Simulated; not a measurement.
# MnAs: which magnetic order is lowest, part 2 of 2

Does MnAs prefer parallel or opposed moments?

Plane-wave spin-polarised DFT; first run at PBE; each input names its own settings.

So far, largest site moment (μB): step 2 (start 1: ferro ++) 3.14; step 3 (run 2 (antiferro +−)) 2.99; step 4 (run 3 (antiferro q=(0,1/2,0) +−+−)) 2.99; step 5 (order 4, typed as antiferro q=(0,0,1/2) +−+−) 3.06.

The database entry behind the starting cell differs from later determinations by our own check (0.1 to 0.3 % short, probably kX units), so it need not match the best structure at ambient conditions.

In doubt: couplings from runs with rigid moments are approximate, which bears on exchange couplings and what follows from them.

## Step 6: Order 5, typed as antiferro q=(0,1/2,0) +−−+

Level of this step: PBE; plane-wave spin-polarised DFT, collinear, default PAW files, self-consistent single point.

The cell is doubled to 8 atoms to hold this order.

Input file input.yaml:

```yaml
crystal:
  lattice:
    - [3.71, 0.0, 0.0]
    - [-3.71, 6.425908496, 0.0]
    - [0.0, 0.0, 5.691]
  atoms:
    - { symbol: Mn, position: [0.0, 0.0, 0.0], spin: 3.5 }
    - { symbol: Mn, position: [0.0, 0.5, 0.0], spin: -3.5 }
    - { symbol: Mn, position: [0.0, 0.0, 0.5], spin: -3.5 }
    - { symbol: Mn, position: [0.0, 0.5, 0.5], spin: 3.5 }
    - { symbol: As, position: [0.3333333333, 0.3333333334, 0.25] }
    - { symbol: As, position: [0.3333333333, 0.8333333333, 0.25] }
    - { symbol: As, position: [0.6666666667, 0.1666666666, 0.75] }
    - { symbol: As, position: [0.6666666667, 0.6666666666, 0.75] }
magnetization:
  spin_polarized: true
kpoints:
  mp_grid: { grid: [14, 7, 8] }
hamiltonian:
  xc: pbe
scf:
  occupations: { method: fermi_dirac, width: 0.05 }
  lower_state_search: "off"
checkpoint:
  write: ground.run
  compress: false
  write_wavefunctions: false
  write_every: 100000
```

The run is started by

```bash
dft run input.yaml --threads 2 --pin off --max-ram 5120MiB --backend cpu --events-out ev --progress --plain --runs-dir out
```

Numbers of over 12 decimals in the logs are rounded to 6 here.

What it wrote:

```text
[...]
Crystal: 8 atoms, lattice volume = 135.674 Å³
Basis set: ecut = 420 eV, 2675 PW (Γ)
Bands: 81, of which v1, the nominal top of the filled ones, is band 60 counted from 1 (59 counted from 0)
Symmetry: 8 space group operations
[...]
k-points: 160 of 784
[...]
Starting moments: Σ|m| = 14 μB on 4 of 8 sites
[...]
Per-site moments (μB) at R_I (Å): [(3.117142, 1.060715), (-3.117142, 1.060715), (-3.117142, 1.060715), (3.117142, 1.060715), (2.1750834496525996e-16, 1.060715), (-2.1762995032483372e-16, 1.060715), (2.864602319811184e-16, 1.060715), (-1.245127193230081e-16, 1.060715)]
Free energy (F): -35021.229829 eV
[...]
Internal energy: -35021.180359 eV  (E = F + TS)
E sigma→0 (E₀):  -35021.205094 eV
Entropy (-TS):   -0.049470 eV (-6.184 meV/atom)
Fermi energy:    13.264385 eV
[...]
[key lines of the parts left out:]
SCF converged after 11 iterations
Magnetization: 0.0000 μB (60.0000 up, 60.0000 down)
```

Wall time 1.8 min (2 threads of Arm Neoverse N1, shared host); peak memory 1.9 GiB; 3.6 min of CPU time.

The run ends antiferromagnetic, with moments up to 3.12 μB, 45.4 meV an atom above the first run in free energy.

## Step 7: Order 6, typed as antiferro q=(0,1/2,1/2) +−+−

The cell is doubled to 8 atoms to hold this order.

This run holds the same structure in another cell (c 5.691 → 6.793 Å, α 90.0 → 56.9°, β 90.0 → 105.8°).

input.yaml, the sections that differ from step 6:

```yaml
crystal:
  lattice:
    - [3.71, 0.0, 0.0]
    - [-3.71, 6.425908496, 0.0]
    - [-1.855, 3.212954248, 5.691]
  atoms:
    - { symbol: Mn, position: [0.0, 0.0, 0.0], spin: 3.5 }
    - { symbol: Mn, position: [0.0, 0.5, 0.0], spin: -3.5 }
    - { symbol: Mn, position: [0.0, 0.75, 0.5], spin: 3.5 }
    - { symbol: Mn, position: [0.0, 0.25, 0.5], spin: -3.5 }
    - { symbol: As, position: [0.3333333333, 0.2083333333, 0.25] }
    - { symbol: As, position: [0.3333333333, 0.7083333333, 0.25] }
    - { symbol: As, position: [0.6666666667, 0.7916666666, 0.75] }
    - { symbol: As, position: [0.6666666667, 0.2916666666, 0.75] }
kpoints:
  mp_grid: { grid: [16, 8, 16] }
# magnetization, hamiltonian, scf, checkpoint: as in step 6
```

What it wrote:

```text
[...]
Crystal: 8 atoms, lattice volume = 135.674 Å³
Basis set: ecut = 420 eV, 2663 PW (Γ)
Bands: 81, of which v1, the nominal top of the filled ones, is band 60 counted from 1 (59 counted from 0)
Symmetry: 4 space group operations
[...]
k-points: 333 of 2048 (time reversal used)
[...]
Starting moments: Σ|m| = 14 μB on 4 of 8 sites
[...]
Per-site moments (μB) at R_I (Å): [(3.075956, 1.060715), (-3.075956, 1.060715), (3.075956, 1.060715), (-3.075956, 1.060715), (0.034243, 1.060715), (-0.034243, 1.060715), (-8.167395479111697e-16, 1.060715), (7.245666356381105e-16, 1.060715)]
Free energy (F): -35021.239755 eV
[...]
Internal energy: -35021.195026 eV  (E = F + TS)
E sigma→0 (E₀):  -35021.217390 eV
Entropy (-TS):   -0.044729 eV (-5.591 meV/atom)
Fermi energy:    13.222665 eV
[...]
[key lines of the parts left out:]
SCF converged after 11 iterations
Magnetization: 0.0000 μB (60.0000 up, 60.0000 down)
```

Wall time 5.4 min (2 threads); peak memory 3.4 GiB; 11 min of CPU time.

The run ends antiferromagnetic, with moments up to 3.08 μB, 44.2 meV an atom above the first run in free energy.

## Step 8: The states side by side

Lowest of the starts tried; no proof of the ground state. Ranking, by row:

| typed order | final state | order kept | energy over the lowest (meV an atom) | energy (meV a magnetic atom) | largest moment (μB) | net moment (μB a cell) | atoms |
| --- | --- | --- | --- | --- | --- | --- | --- |
| ferro ++ | ferromagnetic | yes | 0 | 0 | 3.138 | 6.235 | 4 |
| antiferro q=(0,0,1/2) +-+- | antiferromagnetic | yes | 6.731 | 13.46 | 3.063 | 0 | 8 |
| antiferro +- | antiferromagnetic | yes | 33.15 | 66.3 | 2.987 | 0 | 4 |
| antiferro q=(0,1/2,0) +-+- | antiferromagnetic | yes | 33.55 | 67.11 | 2.985 | 0 | 8 |
| antiferro q=(0,1/2,1/2) +-+- | antiferromagnetic | yes | 44.16 | 88.32 | 3.076 | 0 | 8 |
| antiferro q=(0,1/2,0) +--+ | antiferromagnetic | yes | 45.4 | 90.8 | 3.117 | 0 | 8 |

## Step 9: Do the couplings give these energies?

Couplings from a run on the lowest state (rigid moments), for some of the shells:

| pair | distance (Å) | mean J (meV) | range within the shell (meV) |
| --- | --- | --- | --- |
| Mn–Mn | 2.85 | 31.2 | 0 |
| Mn–Mn | 3.71 | 6.31 | 0 |
| Mn–Mn | 4.68 | -1.06 | 0 |
| Mn–Mn | 5.69 | -4.86 | 0 |
| Mn–Mn | 6.43 | -0.781 | 0 |
| Mn–Mn | 6.79 | -0.887 | 0 |
| Mn–Mn | 7.03 | 1.18 | 0 |
| Mn–Mn | 7.42 | 0.483 | 0 |

With E = −Σ J e·e over ordered pairs, summed pair by pair out to 11.35 Å, the orders cost (meV a magnetic atom):

| typed order | self-consistent | from the couplings |
| --- | --- | --- |
| ferro ++ | 0.0 | 0.0 |
| antiferro q=(0,0,1/2) +-+- | 13.5 | 65.2 |
| antiferro +- | 66.3 | 127.5 |
| antiferro q=(0,1/2,0) +-+- | 67.1 | 65.0 |
| antiferro q=(0,1/2,1/2) +-+- | 88.3 | 96.9 |
| antiferro q=(0,1/2,0) +--+ | 90.8 | 170.2 |

## Step 10: Summary of results

```
lowest state found                : ferromagnetic (typed ferro ++)
largest site moment in that state : 3.14 μB
net moment a cell in that state   : 6.23 μB
next state                        : antiferromagnetic, 13.5 meV a magnetic atom higher
```

What this shows: Of the runs that finished, the ferromagnetic state from the start «ferro ++» lies lowest, with moments up to 3.14 μB, 13 meV a magnetic atom below the next, an antiferromagnetic state. The moments on Mn change by no more than 5 % between the orders, so they keep their size. The couplings rank the orders otherwise than the self-consistent runs; why was not tested.

Caveats: The k meshes of the cells are not all equivalent, which blurs small differences. Only free energies at a smearing of 0.05 eV are compared; with states at the Fermi level the differences shift at zero width. Only the starts of this study were tried; further patterns, canted and longer-period orders are not in the ranking. Computed site moments are spin alone, and a bulk measurement is set against the net moment of the parallel state; measured ones hold the orbital part as well. The cell is a database entry; whether it is the phase that this substance takes at low temperature was not checked, so the results belong to this structure alone. The program's own search for lower states was off in the run that this rests on.

Calculation against experiment:

| quantity | measured | PBE |
| --- | --- | --- |
| moment (net of the parallel state, a Mn) (μB) | 3.4 | 3.12 (-8.3 %) |

Measured values from arxiv:2408.07781 (2024).

How well it matches: The moment is off by -8.3 %. No cell relaxation is part of this session.

[Logs and program files are shortened in this print: banners, set-up blocks, solver, clock and traceback lines can be left out without a mark of their own.]

[Logs are printed without paths, hosts, clocks, repeated set-up lines and the standing remarks that a program may print on its own settings, such as how far it seeks lower states.]

[Hosts, paths, dates, database ids (printed as entryN), source tags and the programs' standing remarks are cut or masked in the printed files.]

[Where a cell is said to come from a database of computed structures, the database is the Materials Project.]
